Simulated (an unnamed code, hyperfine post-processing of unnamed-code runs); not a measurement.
# From spin density to shift: 31P in LiMnPO4

A spin-polarised calculation (DFT, r2SCAN, plane-wave PAW, default files (PAW set soft_2), collinear spin, scalar-relativistic; the unnamed code) with all Mn moments parallel (S = 2.5 each) puts a spin density ρ↑ − ρ↓ of 0.4082 e/Å³, counted along the moments, at one P nucleus (4 Mn through links of 117° (4)). Take g = 2, spin-only moments and Θ = 0 K (a pure Curie law); γ/2π of 31P is 17.2515 MHz/T.

**Task.** Find the contact field, the hyperfine constant and the contact shift at 298 K and 270 K, supposing that the crystal is a paramagnet with these local moments at both.

1. A spin density ρ_s carries a moment density μB ρ_s, and the contact field is B_c = (2μ₀/3) μB ρ_s. For 1 e/Å³ that is 7.769 T, so B_c = 3.171 T.

2. With H = A S·I summed over the ions, A = γB_c/(2πS) = 17.2515 × 3.171 / 2.5 = 21.9 MHz.

3. In a field B0 the paramagnet reaches only a fraction of saturation, M/M_sat = g μB (S + 1) B0 / [3 k_B (T − Θ)]. At 298 K this is 5.2595e-03 per tesla, or 4.94 % at 9.4 T.

4. The shift is that fraction of B_c over B0, so B0 drops out: δ = 3.171 × 5.2595e-03 × 10⁶ = 16700 ppm at 298 K.

5. At 270 K it scales by (298 − Θ)/(270 − Θ) = 1.104, to 18400 ppm.

6. The sign says that the spin at the nucleus is parallel to the Mn moments, as where half-filled orbitals delocalise onto the site. Over this level and the 2 others of the session's ladder with the same moment and an open gap (any hybrids aside), the field runs from 2.75 to 3.40 T. The flip reverses only 2 of the 4 nearest couplings; if all are alike and farther ones are small, Θ would be near -25 K, and at 298 K every shift would be 0.92 times the value at Θ = 0. Orbital and pseudocontact parts are not included.

The run (unnamed code, SCF and fields at the nuclei, r2SCAN, spin-polarised, LiMnPO4, 14 atoms, k-mesh 3×5×6, cutoff 500 eV) took 1.8 min on 4 threads of Arm Neoverse V2, shared host.

[Hosts, paths, dates, database ids (printed as entryN), source tags and the programs' standing remarks are cut or masked in the printed files.]
